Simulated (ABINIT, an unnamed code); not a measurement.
# How the form of the self-energy moves the gap of Cu2O (Cuprite)

How much does the gap of Cu2O (Cuprite) depend on the approximation to the self-energy?

Calculated with ABINIT 10.8.3; LDA and many-body steps on it, plane waves.

The database entry behind the starting cell differs from later determinations by our own check (0.1 to 0.3 % short, probably kX units), so it need not match the best structure at ambient conditions.

### 1. The starting structure

The structure is cubic, space group Pn-3m (No. 224). The conventional cell has a = 4.260 Å, b = 4.260 Å, c = 4.260 Å, α = 90.00°, β = 90.00°, γ = 90.00°. Nearest to Cu lie 2 O at 1.84 Å. O has 4 Cu at 1.84 Å nearest. Farther neighbours and most contacts between anions are not listed.

Structure file:

```cif
data_structure
_symmetry_space_group_name_H-M 'P 1'
_symmetry_Int_Tables_number 1
_cell_length_a 4.2600
_cell_length_b 4.2600
_cell_length_c 4.2600
_cell_angle_alpha 90.000
_cell_angle_beta 90.000
_cell_angle_gamma 90.000
_cell_volume 77.31
loop_
_atom_site_label
_atom_site_type_symbol
_atom_site_fract_x
_atom_site_fract_y
_atom_site_fract_z
_atom_site_occupancy
Cu1 Cu 0.25000 0.25000 0.25000 1
Cu2 Cu 0.25000 0.75000 0.75000 1
Cu3 Cu 0.75000 0.75000 0.25000 1
Cu4 Cu 0.75000 0.25000 0.75000 1
O5 O 0.00000 0.00000 0.00000 1
O6 O 0.50000 0.50000 0.50000 1
```

The cell and positions come from the Crystallography Open Database and are kept as given unless a step says otherwise.

### 2. Empty states on the mesh, 4×4×4 mesh, 276 bands

This step: ABINIT 10.8.3; DFT, LDA, plane waves, norm-conserving pseudopotentials.

The sums over transitions need many empty states on a uniform mesh; this step solves for them.

run.abi reads:

```
acell 3*1.0 Angstrom
rprim 
  4.260000000000 0.000000000000 0.000000000000
  0.000000000000 4.260000000000 0.000000000000
  0.000000000000 0.000000000000 4.260000000000
ntypat 2
znucl 29 8
natom 6
typat 1 1 1 1 2 2
xred 
  0.250000000000 0.250000000000 0.250000000000
  0.250000000000 0.750000000000 0.750000000000
  0.750000000000 0.750000000000 0.250000000000
  0.750000000000 0.250000000000 0.750000000000
  0.000000000000 0.000000000000 0.000000000000
  0.500000000000 0.500000000000 0.500000000000
pp_dirpath "pseudos"
pseudos "Cu.upf, O.upf"
ecut 38
ngkpt 4 4 4
nshiftk 1
shiftk 0 0 0
kptopt 1
chksymbreak 0
iscf -2
irdden 1
istwfk *1
nband 276
nbdbuf 24
tolwfr 1e-09
nstep 60
prtvol 0
indata_prefix "in"
outdata_prefix "out"
tmpdata_prefix "tmp"
```

Started as:

```
> OMP_NUM_THREADS=1 mpirun -n 4 abinit run.abi > log
```

Numbers of over 12 decimals in the logs are rounded to 6 here.

Output:

```text
.Version 10.8.3 of ABINIT. v10.8.2 released Aug 2026.

 Symmetries : space group Pn -3 m (#224); Bravais cP (primitive cubic)
[... echo of the input left out ...]
== DATASET  1 ==================================================================
-   mpi_nproc: 4, omp_nthreads: 1 (-1 if OMP is not activated)

--- !DatasetInfo
iteration_state: {dtset: 1, }
dimensions: {natom: 6, nkpt: 10, mband: 276, nsppol: 1, nspinor: 1, nspden: 1, mpw: 5904, }
cutoff_energies: {ecut:  38.0, pawecutdg:  -1.0, }
[...]
4.06125    4.06125    4.06125    4.07980    4.07980    4.07980    4.10036    4.10036
   4.10036    4.14367    4.17839    4.17996    4.18038    4.18519    4.18562    4.18752
   4.21497    4.21855    4.22255    4.22755
 prteigrs : prtvol=0 or 1, do not print more k-points.

== END DATASET(S) ==============================================================
================================================================================

 -outvars: echo values of variables after computation  --------
            nband         276
             nkpt          10
          spgroup         224
 [... the other variables as echoed above ...]

 Calculation completed.
```

Wall time 3.2 min (4 MPI ranks of Arm Neoverse V2, shared host); peak memory 0.61 GiB; 13 min of CPU time.

This step gave:

```yaml
gap: 0.5080 eV
k_of_the_valence_top: 0, 0, 0
k_of_the_conduction_bottom: 0, 0, 0
least_direct_gap: 0.5080 eV
k_points_computed: 10
lowest_point_of_the_top_converged_band_above_the_valence_top: 102.2843 eV
```

On this mesh the gap is 0.508 eV.

The density comes from a self-consistent run that is not shown.

### 3. Screening, 4×4×4 mesh, 128 bands, screening to 114.3 eV

The RPA dielectric matrix is built and inverted for each q.

This step: RPA screening on LDA, plane waves, norm-conserving pseudopotentials.

Changes to run.abi since step 2:

```diff
@@ -24,10 +24,11 @@
 chksymbreak 0
-iscf -2
-irdden 1
 istwfk *1
-nband 276
-nbdbuf 24
-tolwfr 1e-09
-nstep 60
-prtvol 0
+occopt 1
+irdwfk 1
+optdriver 3
+nband 128
+ecuteps 4.2
+inclvkb 2
+awtr 1
+symchi 1
 indata_prefix "in"
```

Output:

```text
.Version 10.8.3 of ABINIT. v10.8.2 released Aug 2026.

 Symmetries : space group Pn -3 m (#224); Bravais cP (primitive cubic)
[... echo of the input left out ...]
== DATASET  1 ==================================================================
-   mpi_nproc: 4, omp_nthreads: 1 (-1 if OMP is not activated)

--- !DatasetInfo
iteration_state: {dtset: 1, }
dimensions: {natom: 6, nkpt: 10, mband: 128, nsppol: 1, nspinor: 1, nspden: 1, mpw: 5904, }
cutoff_energies: {ecut:  38.0, pawecutdg:  -1.0, }
electrons: {nelect:   8.80000000E+01, charge:   0.00000000E+00, occopt:   1.00000000E+00, tsmear:   1.00000000E-02, }

 SCREENING: Calculation of the susceptibility and dielectric matrices

 Based on a program developped by R.W. Godby, V. Olevano, G. Onida, and L. Reining.
 Incorporated in ABINIT by V. Olevano, G.-M. Rignanese, and M. Torrent.
.Using double precision arithmetic ; gwpc =  8

[... cell and pseudopotentials left out ...]
--------------------------------------------------------------------------------

 ==== K-mesh for the wavefunctions ====
 Number of points in the irreducible wedge :    10
[... list of points left out ...]
 Together with 48 symmetry operations and time-reversal symmetry
 yields    64 points in the full Brillouin Zone.

 ==== Q-mesh for the screening function ====
 Number of points in the irreducible wedge :    10
[... list of points left out ...]
 Together with 48 symmetry operations and time-reversal symmetry
 yields    64 points in the full Brillouin Zone.

 setmesh: FFT mesh size selected  =    30x   30x   30
          total number of points  =        27000

 vcoul_init : cutoff-mode = AUXILIARY_FUNCTION
 q-points for optical limit:   1
     1)      0.000010    0.000020    0.000030

- screening: taking advantage of time-reversal symmetry
- Maximum band index for partially occupied states nbvw = 44
- Remaining bands to be divided among processors   nbcw = 84
- Number of bands treated by each node ~21

 Number of electrons calculated from density =   88.0000; Expected =   88.0000
 average of density, n =  0.168678
 r_s =    1.1228
 omega_plasma =   39.6172 [eV]

 calculating chi0 at frequencies [eV] :
  1    0.000000E+00    0.000000E+00
  2    0.000000E+00    3.961724E+01

--------------------------------------------------------------------------------
  q-point number  1        q = ( 0.000000, 0.000000, 0.000000) [r.l.u.]
--------------------------------------------------------------------------------
[... chi0 elements left out ...]
 For q-point:  0.000010 0.000020 0.000030
  dielectric constant =  11.4296
  dielectric constant without local fields =  12.0479

  Average fulfillment of the sum rule on Im[epsilon] for q-point    1 :     28.82  [%]
[... wings left out ...]
  q-point number  2        q = ( 0.250000, 0.000000, 0.000000) [r.l.u.]
--------------------------------------------------------------------------------
[... chi0 elements left out ...]
  Average fulfillment of the sum rule on Im[epsilon] for q-point    2 :     36.20  [%]

 [... 8 further q-points ...]
```

The job ended after 2.1 min (4 MPI ranks; peak memory 1.8 GiB).

This step gave:

* ε∞ with local fields, on this mesh, along the program's q direction: 11.43
* the same without local fields: 12.05
* plasma frequency: 39.62 eV
* plane waves in the screening matrix: 203

Local fields lower ε∞ by 5 %.

### 4. G0W0, Godby-Needs plasmon pole

The self-energy is evaluated for the states that the input lists, and the levels follow from it, in one-shot runs by the linearised quasiparticle equation.

This step: G0W0 on LDA, plane waves, norm-conserving pseudopotentials.

Changes to run.abi since step 3:

```diff
@@ -27,8 +27,15 @@
 irdwfk 1
-optdriver 3
+optdriver 4
 nband 128
+gwcalctyp 0
+ecutsigx 38
+symsigma 1
+nkptgw 1
+kptgw 
+  0.0000000000 0.0000000000 0.0000000000
+bdgw 
+  42 47
 ecuteps 4.2
-inclvkb 2
-awtr 1
-symchi 1
+irdscr 1
+ppmodel 1
 indata_prefix "in"
```

Output:

```text
.Version 10.8.3 of ABINIT. v10.8.2 released Aug 2026.

 Symmetries : space group Pn -3 m (#224); Bravais cP (primitive cubic)
[... echo of the input left out ...]
== DATASET  1 ==================================================================
-   mpi_nproc: 4, omp_nthreads: 1 (-1 if OMP is not activated)

--- !DatasetInfo
iteration_state: {dtset: 1, }
dimensions: {natom: 6, nkpt: 10, mband: 128, nsppol: 1, nspinor: 1, nspden: 1, mpw: 5904, }
cutoff_energies: {ecut:  38.0, pawecutdg:  -1.0, }
electrons: {nelect:   8.80000000E+01, charge:   0.00000000E+00, occopt:   1.00000000E+00, tsmear:   1.00000000E-02, }

 SIGMA: Calculation of the GW corrections

 Based on a program developped by R.W. Godby, V. Olevano, G. Onida, and L. Reining.
 Incorporated in ABINIT by V. Olevano, G.-M. Rignanese, and M. Torrent.
.Using double precision arithmetic ; gwpc =  8

[... cell and pseudopotentials left out ...]
--------------------------------------------------------------------------------

 ==== K-mesh for the wavefunctions ====
 Number of points in the irreducible wedge :    10
[... list of points left out ...]
 Together with 48 symmetry operations and time-reversal symmetry
 yields    64 points in the full Brillouin Zone.

 ==== Q-mesh for screening function ====
 Number of points in the irreducible wedge :    10
[... list of points left out ...]
 Together with 48 symmetry operations and time-reversal symmetry
 yields    64 points in the full Brillouin Zone.

 vcoul_init : cutoff-mode = AUXILIARY_FUNCTION
 q-points for optical limit:   1
     1)      0.000010    0.000020    0.000030
 setmesh: FFT mesh size selected  =    48x   48x   48
          total number of points  =       110592

 Number of electrons calculated from density =   88.0000; Expected =   88.0000
 average of density, n =  0.168678
 r_s =    1.1228
 omega_plasma =   39.6172 [eV]

 === KS Band Gaps ===
  >>>> For spin  1
   Minimum direct gap =   0.5079 [eV], located at k-point      :   0.0000  0.0000  0.0000
   Fundamental gap    =   0.5079 [eV], Top of valence bands at :   0.0000  0.0000  0.0000
                                       Bottom of conduction at :   0.0000  0.0000  0.0000
 SIGMA fundamental parameters:
 PLASMON POLE MODEL  1
 number of plane-waves for SigmaX                 5743
 number of plane-waves for SigmaC and W            203
 number of plane-waves for wavefunctions          5743
 number of bands                                   128
 number of independent spin polarizations            1
 number of spinorial components                      1
 number of k-points in IBZ                          10
 number of q-points in IBZ                          10
 number of symmetry operations                      48
 number of k-points in BZ                           64
 number of q-points in BZ                           64
 number of frequencies for dSigma/dE                 9
 frequency step for dSigma/dE [eV]                0.25
 number of omega for Sigma on real axis              0
 max omega for Sigma on real axis  [eV]           0.00
 zcut for avoiding poles [eV]                     0.10

 EPSILON^-1 parameters (SCR file):
 dimension of the eps^-1 matrix on file            203
 dimension of the eps^-1 matrix used               203
 number of plane-waves for wavefunctions          5743
 number of bands                                   128
 number of q-points in IBZ                          10
 number of frequencies                               2
 number of real frequencies                          1
 number of imag frequencies                          1

 matrix elements of self-energy operator (all in [eV])

 Perturbative Calculation

--- !SelfEnergy_ee
iteration_state: {dtset: 1, }
kpoint     : [   0.000,    0.000,    0.000, ]
spin       : 1
KS_gap     :    0.508
QP_gap     :    1.342
Delta_QP_KS:    0.834
data: !SigmaeeData |
     Band     E0 <VxcDFT>   SigX SigC(E0)      Z dSigC/dE  Sig(E)    E-E0       E
       42   5.725 -29.288 -35.274   6.129   0.747  -0.339 -29.182   0.107   5.831
       43   5.725 -29.288 -35.274   6.129   0.747  -0.339 -29.182   0.107   5.831
       44   5.725 -29.288 -35.274   6.129   0.747  -0.339 -29.182   0.107   5.831
       45   6.232 -27.936 -25.506  -1.186   0.756  -0.323 -26.995   0.941   7.173
       46   6.919 -10.402  -6.506  -3.366   0.820  -0.219  -9.967   0.435   7.353
       47   6.919 -10.402  -6.506  -3.366   0.820  -0.219  -9.967   0.435   7.353

== END DATASET(S) ==============================================================
================================================================================

 -outvars: echo values of variables after computation  --------
           etotal      0.0000000000E+00
            nband         128
             nkpt          10
          spgroup         224
 [... the other variables as echoed above ...]

 Calculation completed.
```

Elapsed: 6.8 s, on 4 MPI ranks; peak memory 1.6 GiB; 27 s of CPU time.

This step gave:

```yaml
g0w0_gap_on_the_points_computed: 1.342 eV
starting_gap_on_the_mesh: 0.5080 eV
k_of_the_valence_top: 0, 0, 0
k_of_the_conduction_bottom: 0, 0, 0
z_at_the_valence_top: 0.747
z_at_the_conduction_bottom: 0.756
least_direct_g0w0_gap_on_the_computed_points: 1.342 eV
```

The gap on the mesh goes from 0.51 eV to 1.34 eV, a correction of +0.83 eV.

### 5. G0W0, Hybertsen-Louie plasmon pole

Changes to run.abi since step 4:

```diff
@@ -39,3 +39,3 @@
 irdscr 1
-ppmodel 1
+ppmodel 2
 indata_prefix "in"
```

Output:

```text
.Version 10.8.3 of ABINIT. v10.8.2 released Aug 2026.

 Symmetries : space group Pn -3 m (#224); Bravais cP (primitive cubic)
[... echo of the input left out ...]
== DATASET  1 ==================================================================
-   mpi_nproc: 4, omp_nthreads: 1 (-1 if OMP is not activated)

--- !DatasetInfo
iteration_state: {dtset: 1, }
dimensions: {natom: 6, nkpt: 10, mband: 128, nsppol: 1, nspinor: 1, nspden: 1, mpw: 5904, }
cutoff_energies: {ecut:  38.0, pawecutdg:  -1.0, }
electrons: {nelect:   8.80000000E+01, charge:   0.00000000E+00, occopt:   1.00000000E+00, tsmear:   1.00000000E-02, }

 SIGMA: Calculation of the GW corrections

 Based on a program developped by R.W. Godby, V. Olevano, G. Onida, and L. Reining.
 Incorporated in ABINIT by V. Olevano, G.-M. Rignanese, and M. Torrent.
.Using double precision arithmetic ; gwpc =  8

[... cell and pseudopotentials left out ...]
--------------------------------------------------------------------------------

 ==== K-mesh for the wavefunctions ====
 Number of points in the irreducible wedge :    10
[... list of points left out ...]
 Together with 48 symmetry operations and time-reversal symmetry
 yields    64 points in the full Brillouin Zone.

 ==== Q-mesh for screening function ====
 Number of points in the irreducible wedge :    10
[... list of points left out ...]
 Together with 48 symmetry operations and time-reversal symmetry
 yields    64 points in the full Brillouin Zone.

 vcoul_init : cutoff-mode = AUXILIARY_FUNCTION
 q-points for optical limit:   1
     1)      0.000010    0.000020    0.000030
 setmesh: FFT mesh size selected  =    48x   48x   48
          total number of points  =       110592

 Number of electrons calculated from density =   88.0000; Expected =   88.0000
[...]
number of k-points in BZ                           64
 number of q-points in BZ                           64
 number of frequencies for dSigma/dE                 9
 frequency step for dSigma/dE [eV]                0.25
 number of omega for Sigma on real axis              0
 max omega for Sigma on real axis  [eV]           0.00
 zcut for avoiding poles [eV]                     0.10

 EPSILON^-1 parameters (SCR file):
 dimension of the eps^-1 matrix on file            203
 dimension of the eps^-1 matrix used               203
 number of plane-waves for wavefunctions          5743
 number of bands                                   128
 number of q-points in IBZ                          10
 number of frequencies                               2
 number of real frequencies                          1
 number of imag frequencies                          1

 matrix elements of self-energy operator (all in [eV])

 Perturbative Calculation

--- !SelfEnergy_ee
iteration_state: {dtset: 1, }
kpoint     : [   0.000,    0.000,    0.000, ]
spin       : 1
KS_gap     :    0.508
QP_gap     :    1.576
Delta_QP_KS:    1.068
data: !SigmaeeData |
     Band     E0 <VxcDFT>   SigX SigC(E0)      Z dSigC/dE  Sig(E)    E-E0       E
       42   5.725 -29.288 -35.274   5.607   0.864  -0.157 -29.616  -0.328   5.397
       43   5.725 -29.288 -35.274   5.607   0.864  -0.157 -29.616  -0.328   5.397
       44   5.725 -29.288 -35.274   5.607   0.864  -0.157 -29.616  -0.328   5.397
       45   6.232 -27.936 -25.506  -1.575   0.866  -0.154 -27.195   0.741   6.973
       46   6.919 -10.402  -6.506  -3.901   0.888  -0.127 -10.407  -0.005   6.914
       47   6.919 -10.402  -6.506  -3.901   0.888  -0.127 -10.407  -0.005   6.914

== END DATASET(S) ==============================================================
================================================================================

 -outvars: echo values of variables after computation  --------
           etotal      0.0000000000E+00
            nband         128
             nkpt          10
          spgroup         224
 [... the other variables as echoed above ...]

 Calculation completed.
```

Elapsed: 6.7 s, on 4 MPI ranks; peak memory 1.6 GiB.

Numbers from this step:

```
G0W0 gap on the points computed              : 1.517 eV
starting gap on the mesh                     : 0.5080 eV
k of the valence top                         : 0, 0, 0
k of the conduction bottom                   : 0, 0, 0
Z at the valence top                         : 0.864
Z at the conduction bottom                   : 0.888
least direct G0W0 gap on the computed points : 1.517 eV
```

Against G0W0 in ABINIT (4×4×4 mesh, 128 bands, screening to 114.3 eV, Godby-Needs plasmon pole), the gap moves by +0.175 eV.

(Part 1 of 2 ends here.)

[Paths, hosts, dates, memory and timing lines, banners, echoed tables and standing remarks are left out of the program output.]

[Logs are printed without paths, hosts, clocks, repeated set-up lines and the standing remarks that a program may print on its own settings, such as how far it seeks lower states.]

[Runs of the session that timed out or met a known fault of the program may be left out.]

[Hosts, paths, dates, database ids (printed as entryN), source tags and the programs' standing remarks are cut or masked in the printed files.]

[G0W0 gaps are taken among the corrected bands and points alone; a level outside them can change the order at an edge.]

[Where the unnamed code stands beside ABINIT at settings called matched, ABINIT's density can come from a denser mesh and the files from another edition; pairs whose starting gaps differed by over 0.03 eV were left out, so agreement reads better than it is.]
